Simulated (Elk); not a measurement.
# CrAgO2: a list in the functional, part 2 of 2

One start of CrAgO2 is run at each set of the functional.

Elk 11.2.3 (patched build); several functionals; all-electron APW+lo, Dirac cores, scalar-relativistic bands.

So far, largest spin moment in the muffin-tin sphere (μB): step 2 (rung 1 (LDA (Perdew-Wang)), start ferro +) 2.72; step 3 (PBE) 2.75; step 4 (PBEsol) 2.74.

**5. Set 4 (revPBE), start ferro +**

Level of this step: revPBE; all-electron APW+lo, Dirac cores, scalar-relativistic bands (Elk).

elk.in

```
tasks
  0

xctype
  21

rgkmax
  7.0

nempty
  12

swidth
  0.005

reducebf
  0.6

epsengy
  1e-05

maxscl
  100

lmaxi
  2

spinpol
  .true.

sppath
  './'

avec
  2.82041624100 1.62836807604 11.65961018894
  -2.82041624100 1.62836807604 11.65961018894
  0.00000000000 -3.25673615188 11.65961018894

atoms
  3
  'Cr.in'
  1
  0.5000000000 0.5000000000 0.5000000000   0.000000 0.000000 -0.225000
  'Ag.in'
  1
  0.0000000000 0.0000000000 0.0000000000   0.000000 0.000000 0.000000
  'O.in'
  2
  0.1119000000 0.1119000000 0.1119000000   0.000000 0.000000 0.000000
  0.8881000000 0.8881000000 0.8881000000   0.000000 0.000000 0.000000

ngridk
  8 8 8
```

Run with:

```sh
$ OMP_NUM_THREADS=2 elk
```

Numbers of over 12 decimals in the logs are rounded to 6 here.

The log of the run:

```text
┌─────────────────────────┐
│ Elk code version 11.2.3 │
└─────────────────────────┘

All units are atomic (Hartree, Bohr, etc.)

┌─────────────────────────────────────────────────┐
│ Ground-state run starting from atomic densities │
└─────────────────────────────────────────────────┘

Lattice vectors :
   2.820416241       1.628368076       11.65961019
  -2.820416241       1.628368076       11.65961019
   0.000000000      -3.256736152       11.65961019

Species : 1 (Cr)
 muffin-tin radius :    2.247826832
[...]
total charge                :    87.00000000
 error                       :   0.3782410537E-02

Moments :
 interstitial                :   0.2180374903
 muffin-tins
  species : 1 (Cr)
   atom 1                    :    2.763845499
  species : 2 (Ag)
   atom 1                    :   0.2880798202E-01
  species : 3 (O)
   atom 1                    :  -0.8848750247E-02
   atom 2                    :  -0.8848750247E-02
 total in muffin-tins        :    2.774955980
 total moment                :    2.992993471

┌──────────────────────────────┐
│ Self-consistent loop stopped │
└──────────────────────────────┘

Wrote STATE.OUT

[key lines of the parts left out:]
total energy                :     -6519.1619426619
```

Wall time 8 min (2 threads of Arm Neoverse V2, shared host); peak memory 0.28 GiB; 16 min of CPU time.

Numbers from this step:

| Quantity | Value |
| --- | --- |
| magnetization | 2.993 μB |
| final state | ferromagnetic |
| largest moment | 2.764 μB |

The largest moment moves by +0.02 μB from set 3, at 1.1 times its CPU time.

**6. Set 5 (Wu-Cohen GGA), start ferro +**

Changes to elk.in since step 5:

```diff
@@ -4,3 +4,3 @@
 xctype
-  21
+  100 118 130
```

Run with:

```sh
$ OMP_NUM_THREADS=2 elk
```

The log of the run:

```text
┌─────────────────────────┐
│ Elk code version 11.2.3 │
└─────────────────────────┘

All units are atomic (Hartree, Bohr, etc.)

┌─────────────────────────────────────────────────┐
│ Ground-state run starting from atomic densities │
└─────────────────────────────────────────────────┘

Lattice vectors :
   2.820416241       1.628368076       11.65961019
  -2.820416241       1.628368076       11.65961019
   0.000000000      -3.256736152       11.65961019

Species : 1 (Cr)
 muffin-tin radius :    2.247826832
[...]
total charge                :    87.00000000
 error                       :   0.3712627011E-02

Moments :
 interstitial                :   0.2237742010
 muffin-tins
  species : 1 (Cr)
   atom 1                    :    2.738100604
  species : 2 (Ag)
   atom 1                    :   0.3239243689E-01
  species : 3 (O)
   atom 1                    :  -0.3118168270E-02
   atom 2                    :  -0.3118168270E-02
 total in muffin-tins        :    2.764256705
 total moment                :    2.988030906

┌──────────────────────────────┐
│ Self-consistent loop stopped │
└──────────────────────────────┘

Wrote STATE.OUT

[key lines of the parts left out:]
total energy                :     -6517.4595178972
```

The job ended after 9 min (2 threads; peak memory 0.28 GiB; 18 min of CPU time).

Numbers from this step:

| Quantity | Value |
| --- | --- |
| magnetization | 2.988 μB |
| final state | ferromagnetic |
| largest moment | 2.738 μB |

The largest moment moves by -0.03 μB from set 4, at 1.1 times its CPU time.

**7. Set 6 (AM05), start ferro +**

Changes to elk.in since step 6:

```diff
@@ -4,3 +4,3 @@
 xctype
-  100 118 130
+  100 120 135
```

Run with:

```sh
$ OMP_NUM_THREADS=2 elk
```

The log of the run:

```text
┌─────────────────────────┐
│ Elk code version 11.2.3 │
└─────────────────────────┘

All units are atomic (Hartree, Bohr, etc.)

┌─────────────────────────────────────────────────┐
│ Ground-state run starting from atomic densities │
└─────────────────────────────────────────────────┘

Lattice vectors :
   2.820416241       1.628368076       11.65961019
  -2.820416241       1.628368076       11.65961019
   0.000000000      -3.256736152       11.65961019

Species : 1 (Cr)
 muffin-tin radius :    2.247826832
[...]
total charge                :    87.00000000
 error                       :   0.3712810054E-02

Moments :
 interstitial                :   0.2297070809
 muffin-tins
  species : 1 (Cr)
   atom 1                    :    2.761792573
  species : 2 (Ag)
   atom 1                    :   0.3041479289E-01
  species : 3 (O)
   atom 1                    :  -0.1873433809E-01
   atom 2                    :  -0.1873433809E-01
 total in muffin-tins        :    2.754738689
 total moment                :    2.984445770

┌──────────────────────────────┐
│ Self-consistent loop stopped │
└──────────────────────────────┘

Wrote STATE.OUT

[key lines of the parts left out:]
total energy                :     -6511.3920827995
```

It took 8.6 min on 2 threads; peak memory 0.29 GiB.

This step gave:

| Quantity | Value |
| --- | --- |
| magnetization | 2.984 μB |
| final state | ferromagnetic |
| largest moment | 2.762 μB |

The largest moment moves by +0.02 μB from set 5, at 0.95 times its CPU time.

**8. Side by side**

List, by row:

```csv
set,functional,state from the first start,"moment, first (μB)",CPU time (s)
1,LDA (Perdew-Wang),ferromagnetic,2.718,462
2,PBE,ferromagnetic,2.75,875.6
3,PBEsol,ferromagnetic,2.744,843.6
4,revPBE,ferromagnetic,2.764,944.7
5,Wu-Cohen GGA,ferromagnetic,2.738,1059
6,AM05,ferromagnetic,2.762,1011
```

**9. Results**

| Quantity | Value |
| --- | --- |
| range of the moment in the table, first start | 2.72 to 2.76 μB |
| range of CPU time | 7.7 min to 18 min |

In words: For the first start the functionals give moments from 2.72 to 2.76 μB, so the functional hardly matters here; all use the same cell, so differences in their own lattice constants don't enter. Only the parallel start was run, so no other order was compared. With a GGA and lmaxo under 10 this build's totals carry angular errors that reach some ten meV an atom in oxides, so smaller differences are in doubt.

[Logs and program files are shortened in this print: banners, set-up blocks, solver, clock and traceback lines can be left out without a mark of their own.]

[Logs are printed without paths, hosts, clocks, repeated set-up lines and the standing remarks that a program may print on its own settings, such as how far it seeks lower states.]

[Hosts, paths, dates, database ids (printed as entryN), source tags and the programs' standing remarks are cut or masked in the printed files.]

[Where a cell is said to come from a database of computed structures, the database is the Materials Project.]
